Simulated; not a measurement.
# ZnF2 (model structure) sheet: optical absorption

A sheet has no bulk dielectric constant, so the results for ZnF2 (model structure) are given per area. The structure is a model built here, which may or may not match a known phase.

Program: an electronic-structure code. Level of theory: DFT, PBE, plane-wave PAW, default files, scalar-relativistic, independent-particle optical response without local fields. Results are calculated unless marked as measured.

### Step 1. Starting point

The cell holds 3 atoms: 1 Zn and 2 F. Cell: a = 2.781 Å, b = 2.781 Å, c = 27.809 Å, α = 90.0°, β = 90.0°, γ = 90.0°. All Cl replaced by F in a single layer of ZnCl2. Vacuum lies along c. The height across the vacuum is the one that the program set for its solve, not the one typed.

### Step 2. Relaxation

The structure was built or cut out here, so it is relaxed before any spectrum is computed.

This step: DFT, PBE, plane-wave PAW, default files, scalar-relativistic, relaxation.

Contents of input.yaml:

```yaml
crystal:
  lattice:
    - [2.78067485, 0.0, 0.0]
    - [0.0, 2.78067485, 0.0]
    - [0.0, 0.0, 18.6675]
  atoms:
    - { symbol: Zn, position: [0.0, 0.0, 0.5] }
    - { symbol: F, position: [0.5, 0.0, 0.55369536] }
    - { symbol: F, position: [0.0, 0.5, 0.44630464] }
  periodic: [true, true, false]
kpoints:
  mp_grid: { grid: [8, 8, 1] }
scf:
  occupations: { method: fermi_dirac, width: 0.05 }
hamiltonian:
  xc: pbe
  pseudopotentials: { kind: paw }
output:
  forces: true
  stress: true
relax:
  f_tol: 0.02
  max_steps: 50
  cell: {}
```

Launch:

```
dft run input.yaml --threads 4 --pin off --max-ram 8192MiB --backend cpu --events-out ev --progress --plain --runs-dir out
```

Numbers of over 12 decimals in the logs are rounded to 6 here.

The program printed:

```text
Warning: crystal.periodic: the lattice vector that does not repeat stood 0.000° off the slab's normal, 18.668 Å along it as the deck builds it. The run solves the slab on a vector along the normal, 27.809 Å long, with every atom where it was (on the deck's vector they left 16.66 Å outside them, and the widest stretch free of ions among them is 1.00 Å). A fractional position that the run reports is one of the run's ce [...]
crystal.periodic: the lattice vector that does not repeat stood 0.000° off the slab's normal, 18.668 Å along it as the deck builds it. The run solves the slab on a vector along the normal, 27.809 Å long, with every atom where it was (on the deck's vector they left 16.66 Å outside them, and the widest stretch free of ions among them is 1.00 Å). A fractional position that the run reports is one of the run's cell, which [...]
Engine: dft, x86_64-unknown-linux-gnu
Pseudopotentials: kind: paw
Pseudopotential: Zn, paw, valence charge 12, recommended cutoff 420 eV (normal), Zn.paw
Pseudopotential: F, paw, valence charge 7, recommended cutoff 420 eV (normal), F.paw
Functional definition: PBE
  parameter kappa = 0.804
  parameter beta = 0.066725
  exchange = pbe_x(kappa = kappa, mu = beta*pi^2/3)
  correlation = pbe_c(beta = beta)
Crystal: 3 atoms, lattice volume = 215.027 Å³
Basis set: ecut = 420 eV, 4273 PW (Γ), exchange–correlation on 40×40×384 points (8 copies of the dense FFT grid, shifted against one another)
Bands: 17, of which v1, the nominal top of the filled ones, is band 13 counted from 1 (12 counted from 0)
Symmetry: 8 space group operations
Space group: P-4m2 (ITA 115), of the structure as read, at distance tolerance 6.0e-5 Å
k-points: 15 of 64
Non-local potential: Zn, projectors of the file, l = 0: 2, l = 1: 2, l = 2: 3, l = 3: 1
Non-local potential: F, projectors of the file, l = 0: 2, l = 1: 2, l = 2: 1
PAW form: soft (Blöchl's): semilocal exchange-correlation on the pseudo side does not see the compensation charge
PAW one-centre angular grid: Zn, 590 points (default); XC on 64 Gauss nodes
PAW one-centre angular grid: F, 110 points (default); XC on 64 Gauss nodes
Initial density: superposition of atomic densities (neutral atoms: chi_scale 0, normalization atom), corrected by the library's trained network
Initial wavefunctions: pseudopotential atomic-orbital guess
Functional: x = pbe(κ = 0.804, μ = 0.219515), c = pbe(β = 0.066725)
SCF iter   1: F=—  HF=-4934.534027 eV  |F-HF|=—  |Δ(HF+E_count)|=         —  Δρ=1.28e-3  dr2=4.79e-3  ethr=1.77e-3  ⟨swp⟩=9.9  Hψ=1980  notcnv=0
preconditioner: auto → none  [insulator: Δε(μ)=4.426 eV  Ē_g=16.469 eV  σ=0.050 eV  W_gap=1.00  n_scr=16 (ndim 8)  ℏωp=12.9 eV  f_vac=0.831  D(μ)=0.00/eV (n_scr^D=0)  ε∞_Penn≈1.6]
SCF iter   2: F=—  HF=-4934.534831 eV  |F-HF|=—  |Δ(HF+E_count)|=   8.04e-4  Δρ=7.91e-4  dr2=9.67e-4  ethr=1.84e-5  ⟨swp⟩=3.5  Hψ=801  notcnv=0
SCF iter   3: F=—  HF=-4934.535594 eV  |F-HF|=—  |Δ(HF+E_count)|=   7.63e-4  Δρ=3.47e-4  dr2=2.16e-4  ethr=3.72e-6  ⟨swp⟩=2.4  Hψ=507  notcnv=0
SCF iter   4: F=—  HF=-4934.536182 eV  |F-HF|=—  |Δ(HF+E_count)|=   5.88e-4  Δρ=8.90e-5  dr2=1.42e-5  ethr=8.32e-7  ⟨swp⟩=4.1  Hψ=664  notcnv=0
SCF iter   5: F=—  HF=-4934.536080 eV  |F-HF|=—  |Δ(HF+E_count)|=   1.02e-4  Δρ=3.56e-5  dr2=1.56e-6  ethr=5.46e-8  ⟨swp⟩=3.3  Hψ=657  notcnv=0
SCF iter   6: F=-4934.536081 eV  HF=-4934.536081 eV  |F-HF|=7.88e-8  |Δ(HF+E_count)|=   1.14e-6  Δρ=7.45e-6  dr2=6.51e-8  ethr=3.85e-10  ⟨swp⟩=5.2  Hψ=1542  notcnv=0
SCF 1 converged in 6 iterations: F = -4934.536081 eV  dr2 = 6.51e-8
  greatest PAW one-centre occupation: 0.991 electrons in one spin orbital (limit 2), on the Zn atom at site 0 (counted from 0), in its partial waves of l = 2
relax step   1: F+E_penalty+E_count = -4934.53608118 eV  Δ(F+E_penalty+E_count) = +0.000e0 eV  max|allowed force component| = 5.294e0 eV/Å  Δτ_max = 0.0000 Å  P = +27.765 N/m  Ω = 215.027 Å³  fix = [c, alpha, beta]  reactions: c +0.000 N/m  (6 SCF iters, dr2 threshold 1.00e-7 eV, accepted)
Crystal: 3 atoms, lattice volume = 236.500 Å³
Basis set: ecut = 420 eV, 4561 PW (Γ), exchange–correlation on 40×40×384 points (8 copies of the dense FFT grid, shifted against one another)
Initial density: handed on by an earlier stage of this run
Initial wavefunctions: those handed on with the density
iter 1 solved again at ethr=3.21e-4 eV; its pass at ethr=3.10e-3 eV (dr2=8.35e-2 eV) is discarded
SCF iter   1: F=—  HF=-4935.818426 eV  |F-HF|=—  |Δ(HF+E_count)|=         —  Δρ=7.61e-3  dr2=8.23e-2  ethr=3.21e-4  ⟨swp⟩=2.4  Hψ=2034  notcnv=0
preconditioner: auto → none  [insulator: Δε(μ)=4.274 eV  Ē_g=15.552 eV  σ=0.050 eV  W_gap=1.00  n_scr=16 (ndim 8)  ℏωp=12.3 eV  f_vac=0.832  D(μ)=0.00/eV (n_scr^D=0)  ε∞_Penn≈1.6]
SCF iter   2: F=—  HF=-4935.795408 eV  |F-HF|=—  |Δ(HF+E_count)|=   2.30e-2  Δρ=3.11e-3  dr2=1.11e-2  ethr=3.17e-4  ⟨swp⟩=3.3  Hψ=579  notcnv=0
SCF iter   3: F=—  HF=-4935.792600 eV  |F-HF|=—  |Δ(HF+E_count)|=   2.81e-3  Δρ=8.74e-4  dr2=6.77e-4  ethr=4.28e-5  ⟨swp⟩=2.3  Hψ=500  notcnv=0
SCF iter   4: F=—  HF=-4935.793101 eV  |F-HF|=—  |Δ(HF+E_count)|=   5.01e-4  Δρ=3.55e-4  dr2=1.62e-4  ethr=2.60e-6  ⟨swp⟩=3.2  Hψ=563  notcnv=0
SCF iter   5: F=—  HF=-4935.793011 eV  |F-HF|=—  |Δ(HF+E_count)|=   9.03e-5  Δρ=1.07e-4  dr2=1.22e-5  ethr=6.21e-7  ⟨swp⟩=2.1  Hψ=441  notcnv=0
SCF iter   6: F=—  HF=-4935.793021 eV  |F-HF|=—  |Δ(HF+E_count)|=   9.72e-6  Δρ=1.89e-5  dr2=4.95e-7  ethr=4.69e-8  ⟨swp⟩=3.0  Hψ=516  notcnv=0
SCF iter   7: F=-4935.793021 eV  HF=-4935.793021 eV  |F-HF|=2.34e-8  |Δ(HF+E_count)|=   5.72e-7  Δρ=4.81e-6  dr2=2.44e-8  ethr=1.15e-9  ⟨swp⟩=5.9  Hψ=1207  notcnv=0
SCF 2 converged in 7 iterations: F = -4935.793021 eV  dr2 = 2.44e-8
  greatest PAW one-centre occupation: 0.990 electrons in one spin orbital (limit 2), on the Zn atom at site 0 (counted from 0), in its partial waves of l = 2
relax step   2: F+E_penalty+E_count = -4935.79302115 eV  Δ(F+E_penalty+E_count) = -1.257e0 eV  max|allowed force component| = 2.529e0 eV/Å  Δτ_max = 0.0394 Å  P = +13.555 N/m  Ω = 236.500 Å³  energy of the carried Pulay correction = -1.565e-2 eV  fix = [c, alpha, beta]  reactions: c +0.000 N/m  (7 SCF iters, dr2 threshold 3.00e-7 eV, accepted)
Crystal: 3 atoms, lattice volume = 259.000 Å³
Basis set: ecut = 420 eV, 4997 PW (Γ), exchange–correlation on 40×40×384 points (8 copies of the dense FFT grid, shifted against one another)
iter 1 solved again at ethr=2.17e-4 eV; its pass at ethr=3.10e-3 eV (dr2=5.65e-2 eV) is discarded
[...]
relax step   5: F+E_penalty+E_count = -4936.35771716 eV  Δ(F+E_penalty+E_count) = -3.816e-3 eV  max|allowed force component| = 7.450e-2 eV/Å  Δτ_max = 0.0134 Å  P = -0.050 N/m  Ω = 267.868 Å³  energy of the carried Pulay correction = -3.602e-2 eV  fix = [c, alpha, beta]  reactions: c -0.000 N/m  (6 SCF iters, dr2 threshold 3.00e-7 eV, accepted)
relax step   6: F+E_penalty+E_count = -4936.35973607 eV  Δ(F+E_penalty+E_count) = -2.019e-3 eV  max|allowed force component| = 3.432e-3 eV/Å  Δτ_max = 0.0125 Å  P = +0.001 N/m  Ω = 266.301 Å³  energy of the carried Pulay correction = -3.506e-2 eV  fix = [c, alpha, beta]  reactions: c +0.000 N/m  (5 SCF iters, dr2 threshold 3.00e-7 eV, accepted)
relax step   7: F+E_penalty+E_count = -4936.53285573 eV  Δ(F+E_penalty+E_count) = -1.731e-1 eV  max|allowed force component| = 3.650e-2 eV/Å  Δτ_max = 0.0000 Å  P = +3.171 N/m  Ω = 266.301 Å³  fix = [c, alpha, beta]  reactions: c +0.000 N/m  stress off target by 3.17e0 N/m on what of the cell is left free  SCF on the basis re-selected at this cell (its energy is not comparable with the rows above)  (9 SCF iters)
relax step   8: F+E_penalty+E_count = -4936.61233992 eV  Δ(F+E_penalty+E_count) = -7.948e-2 eV  max|allowed force component| = 4.540e-2 eV/Å  Δτ_max = 0.0521 Å  P = +1.653 N/m  Ω = 283.825 Å³  energy of the carried Pulay correction = -1.559e-2 eV  fix = [c, alpha, beta]  reactions: c +0.000 N/m  (6 SCF iters, dr2 threshold 3.00e-7 eV, accepted)
relax step   9: F+E_penalty+E_count = -4936.62563365 eV  Δ(F+E_penalty+E_count) = -1.329e-2 eV  max|allowed force component| = 7.548e-2 eV/Å  Δτ_max = 0.0848 Å  P = -0.431 N/m  Ω = 308.424 Å³  energy of the carried Pulay correction = -5.040e-2 eV  fix = [c, alpha, beta]  reactions: c -0.000 N/m  (7 SCF iters, dr2 threshold 3.00e-7 eV, accepted)
relax step  10: F+E_penalty+E_count = -4936.63044155 eV  Δ(F+E_penalty+E_count) = -4.808e-3 eV  max|allowed force component| = 1.785e-2 eV/Å  Δτ_max = 0.0018 Å  P = +0.001 N/m  Ω = 305.867 Å³  energy of the carried Pulay correction = -4.666e-2 eV  fix = [c, alpha, beta]  reactions: c +0.000 N/m  (5 SCF iters, dr2 threshold 3.00e-7 eV, accepted)
relax step  11: F+E_penalty+E_count = -4936.69647056 eV  Δ(F+E_penalty+E_count) = -6.603e-2 eV  max|allowed force component| = 1.444e-3 eV/Å  Δτ_max = 0.0000 Å  P = +0.762 N/m  Ω = 305.867 Å³  fix = [c, alpha, beta]  reactions: c +0.000 N/m  stress off target by 7.62e-1 N/m on what of the cell is left free  SCF on the basis re-selected at this cell (its energy is not comparable with the rows above)  (8 SCF iters)
relax step  12: F+E_penalty+E_count = -4936.70131269 eV  Δ(F+E_penalty+E_count) = -4.842e-3 eV  max|allowed force component| = 1.336e-4 eV/Å  Δτ_max = 0.0344 Å  P = +0.298 N/m  Ω = 315.085 Å³  energy of the carried Pulay correction = -6.148e-3 eV  fix = [c, alpha, beta]  reactions: c +0.000 N/m  (6 SCF iters, dr2 threshold 3.00e-7 eV, accepted)
relax step  13: F+E_penalty+E_count = -4936.69879183 eV  Δ(F+E_penalty+E_count) = +2.521e-3 eV  max|allowed force component| = 3.595e-3 eV/Å  Δτ_max = 0.0208 Å  P = +0.007 N/m  Ω = 320.705 Å³  energy of the carried Pulay correction = -1.067e-2 eV  fix = [c, alpha, beta]  reactions: c +0.000 N/m  (6 SCF iters, dr2 threshold 1.54e-7 eV, accepted)
relax step  14: F+E_penalty+E_count = -4936.71056985 eV  Δ(F+E_penalty+E_count) = -1.178e-2 eV  max|allowed force component| = 5.558e-4 eV/Å  Δτ_max = 0.0000 Å  P = +0.093 N/m  Ω = 320.705 Å³  fix = [c, alpha, beta]  reactions: c +0.000 N/m  stress off target by 9.28e-2 N/m on what of the cell is left free  SCF on the basis re-selected at this cell (its energy is not comparable with the rows above)  (7 SCF iters)
relax step  15: F+E_penalty+E_count = -4936.70970219 eV  Δ(F+E_penalty+E_count) = +8.677e-4 eV  max|allowed force component| = 8.633e-4 eV/Å  Δτ_max = 0.0071 Å  P = +0.006 N/m  Ω = 322.592 Å³  energy of the carried Pulay correction = -1.086e-3 eV  fix = [c, alpha, beta]  reactions: c +0.000 N/m  (6 SCF iters, dr2 threshold 1.49e-8 eV, accepted)
iter 1 solved again at ethr=3.94e-7 eV; its pass at ethr=3.10e-3 eV (dr2=1.03e-4 eV) is discarded
SCF iter   1: F=—  HF=-4936.709482 eV  |F-HF|=—  |Δ(HF+E_count)|=         —  Δρ=5.77e-5  dr2=5.22e-7  ethr=3.94e-7  ⟨swp⟩=4.3  Hψ=2649  notcnv=0
preconditioner: auto → none  [insulator: Δε(μ)=4.454 eV  Ē_g=14.222 eV  σ=0.050 eV  W_gap=1.00  n_scr=14 (ndim 8)  ℏωp=10.5 eV  f_vac=0.841  D(μ)=0.00/eV (n_scr^D=0)  ε∞_Penn≈1.5]
SCF iter   2: F=—  HF=-4936.710299 eV  |F-HF|=—  |Δ(HF+E_count)|=   8.17e-4  Δρ=2.89e-5  dr2=2.66e-7  ethr=2.01e-9  ⟨swp⟩=3.1  Hψ=598  notcnv=0
SCF iter   3: F=—  HF=-4936.710632 eV  |F-HF|=—  |Δ(HF+E_count)|=   3.33e-4  Δρ=1.39e-5  dr2=5.15e-8  ethr=1.02e-9  ⟨swp⟩=2.0  Hψ=420  notcnv=0
SCF iter   4: F=—  HF=-4936.710806 eV  |F-HF|=—  |Δ(HF+E_count)|=   1.74e-4  Δρ=9.40e-7  dr2=5.00e-10  ethr=1.98e-10  ⟨swp⟩=2.7  Hψ=541  notcnv=0
SCF iter   5: F=—  HF=-4936.710809 eV  |F-HF|=—  |Δ(HF+E_count)|=   2.92e-6  Δρ=4.11e-7  dr2=1.52e-10  ethr=1.92e-12  ⟨swp⟩=3.2  Hψ=578  notcnv=0
SCF iter   6: F=-4936.710810 eV  HF=-4936.710810 eV  |F-HF|=1.35e-7  |Δ(HF+E_count)|=   8.09e-7  Δρ=9.47e-8  dr2=8.94e-12  ethr=1.00e-12  ⟨swp⟩=5.9  Hψ=1640  notcnv=0
SCF 16 converged in 6 iterations: F = -4936.710810 eV  dr2 = 8.94e-12
relax step  16: F+E_penalty+E_count = -4936.71081003 eV  Δ(F+E_penalty+E_count) = -1.108e-3 eV  max|allowed force component| = 6.079e-4 eV/Å  Δτ_max = 0.0000 Å  P = +0.014 N/m  Ω = 322.592 Å³  fix = [c, alpha, beta]  reactions: c +0.000 N/m  stress off target by 1.36e-2 N/m on what of the cell is left free  SCF on the basis re-selected at this cell (its energy is not comparable with the rows above)  (6 SCF iters)
basis re-selected at this cell: Δ(F+E_penalty+E_count) = -1.108e-3 eV, ΔP = +0.008 N/m vs the last step (what re-selecting the basis moved, of the pressure what is left beyond the Pulay correction that the steps carried, after the strain that the cell walked since its last selection, with what the two solves' SCF thresholds leave and, on support functions, any second-order correction that the steps lacked; it is no m [...]
SCF converged after 6 iterations
Free energy (F): -4936.710810 eV
Harris-Foulkes:  -4936.710810 eV  (|F-HF|=1.35e-7)
Internal energy: -4936.710810 eV  (E = F + TS)
E sigma→0 (E₀):  -4936.710810 eV
Fermi energy:    -6.435438 eV
--- Per-component energies (eV) ---
  E_band       = -359.010344
  E_kinetic    = 541.361783
  E_local      = -35102.515360  (includes V_loc(G=0)·N_el)
  E_nonlocal   = 769.928448
  E_hartree    = 17113.385598
  E_xc         = -293.699487
  E_vxc        = -252.500796  (∫ρ·V_xc dr)
  E_paw        = -2236.622457  (= ΣΔE_a)
  E_vpaw       = -542.059388  (= ΣTr[D̂ρ^β])
  E_aug_tail   = 0.003805  (compensation charges beyond the density's cutoff)
  E_ewald      = 14271.446859
  E_smearing   = -0.000000  (= −TS)
  E_closure    = 0.000000  (closes the sum)
  Σ components = -4936.710810   (vs F -4936.710810, Δ=0.00e0)
--- Forces (eV/Å), atoms counted from 1 ---
  atom   1  Zn     0.00000000    -0.00000000     0.00000000
  atom   2  F      0.00000000    -0.00000000    -0.00060790
  atom   3  F      0.00000000    -0.00000000     0.00060790
  max |Σ_I F_I| component: 1.97e-16 eV/Å
--- 2D stress c σ (N/m, compression-positive) ---
        0.013558      -0.000000       0.000000
       -0.000000       0.013558      -0.000000
        0.000000      -0.000000       0.000000
  P = ½ c Tr σ = 0.0136 N/m
--- Relaxed structure (12 steps of the walk, 12 accepted, 4 SCFs on fresh bases) ---
  F+E_penalty+E_count = -4936.71081003 eV   max|allowed force component| = 6.079e-4 eV/Å   (the final SCF, on the basis selected at the relaxed cell)
  cell:  # Å, volume = 322.5915 Å³
    - [3.405888, 0, 0]
    - [0, 3.405888, 0.0]
    - [0, 0.0, 27.809433]
  atoms:
    - { symbol: Zn, position: [0, 0, 0.335633] }
    - { symbol: F, position: [0.5, 0, 0.368630] }
    - { symbol: F, position: [0, 0.5, 0.302635] }
```

It took 19 s on 4 threads of AMD EPYC 7B13 (Zen 3), shared host; peak memory 0.59 GiB; 69 s of CPU time.

With the open boundary the program solves in a cell lengthened to 27.8 Å along the normal; volumes below are of that cell.

Relaxation path:

| step | energy less that of the first step (eV) | largest force component (eV/Å) | volume (Å³) |
| --- | --- | --- | --- |
| 1 | 0.0000 | 5.2939 | 215.03 |
| 2 | -1.2569 | 2.5286 | 236.50 |
| 3 | -1.7670 | 0.7668 | 259.00 |
| 4 | -1.8178 | 0.2054 | 268.08 |
| 5 | -1.8216 | 0.0745 | 267.87 |
| 6 | -1.8237 | 0.0034 | 266.30 |
| 7* | -1.9968 | 0.0365 | 266.30 |
| 8 | -2.0763 | 0.0454 | 283.82 |
| 9 | -2.0896 | 0.0755 | 308.42 |
| 10 | -2.0944 | 0.0178 | 305.87 |
| 11* | -2.1604 | 0.0014 | 305.87 |
| 12 | -2.1652 | 0.0001 | 315.08 |
| 13 | -2.1627 | 0.0036 | 320.70 |
| 14* | -2.1745 | 0.0006 | 320.70 |
| 15 | -2.1736 | 0.0009 | 322.59 |
| 16* | -2.1747 | 0.0006 | 322.59 |

Relaxation steps marked * repeat the geometry before them on a plane-wave basis chosen anew for their cell, so energy and pressure can jump there.

The run keeps the 8 symmetry operations that it works with, so distortions that break them were not tested.

| cell as run | before | after | change |
| --- | --- | --- | --- |
| a (Å) | 2.781 | 3.406 | +22.5 % |
| b (Å) | 2.781 | 3.406 | +22.5 % |

The atoms that moved most (Å, along periodic axes as changes of fractional coordinates times the final cell, across vacuum about the mean position):

| atom | dx | dy | dz | length |
| --- | --- | --- | --- | --- |
| F3 | 0.000 | 0.000 | 0.085 | 0.085 |
| F2 | 0.000 | 0.000 | -0.085 | 0.085 |

The relaxed structure:

```cif
data_structure
_symmetry_space_group_name_H-M 'P 1'
_symmetry_Int_Tables_number 1
_cell_length_a 3.4059
_cell_length_b 3.4059
_cell_length_c 27.8094
_cell_angle_alpha 90.000
_cell_angle_beta 90.000
_cell_angle_gamma 90.000
_cell_volume 322.59
loop_
_atom_site_label
_atom_site_type_symbol
_atom_site_fract_x
_atom_site_fract_y
_atom_site_fract_z
_atom_site_occupancy
Zn1 Zn 0.00000 0.00000 0.33563 1
F2 F 0.50000 0.00000 0.36863 1
F3 F 0.00000 0.50000 0.30264 1
```

The relaxation ends with a largest force component of 6.1e-4 eV/Å.

(Continued in part 2 of 2.)

[Logs are printed without paths, hosts, clocks, repeated set-up lines and the standing remarks that a program may print on its own settings, such as how far it seeks lower states.]

[Hosts, paths, dates, database ids (printed as entryN), source tags and the programs' standing remarks are cut or masked in the printed files.]
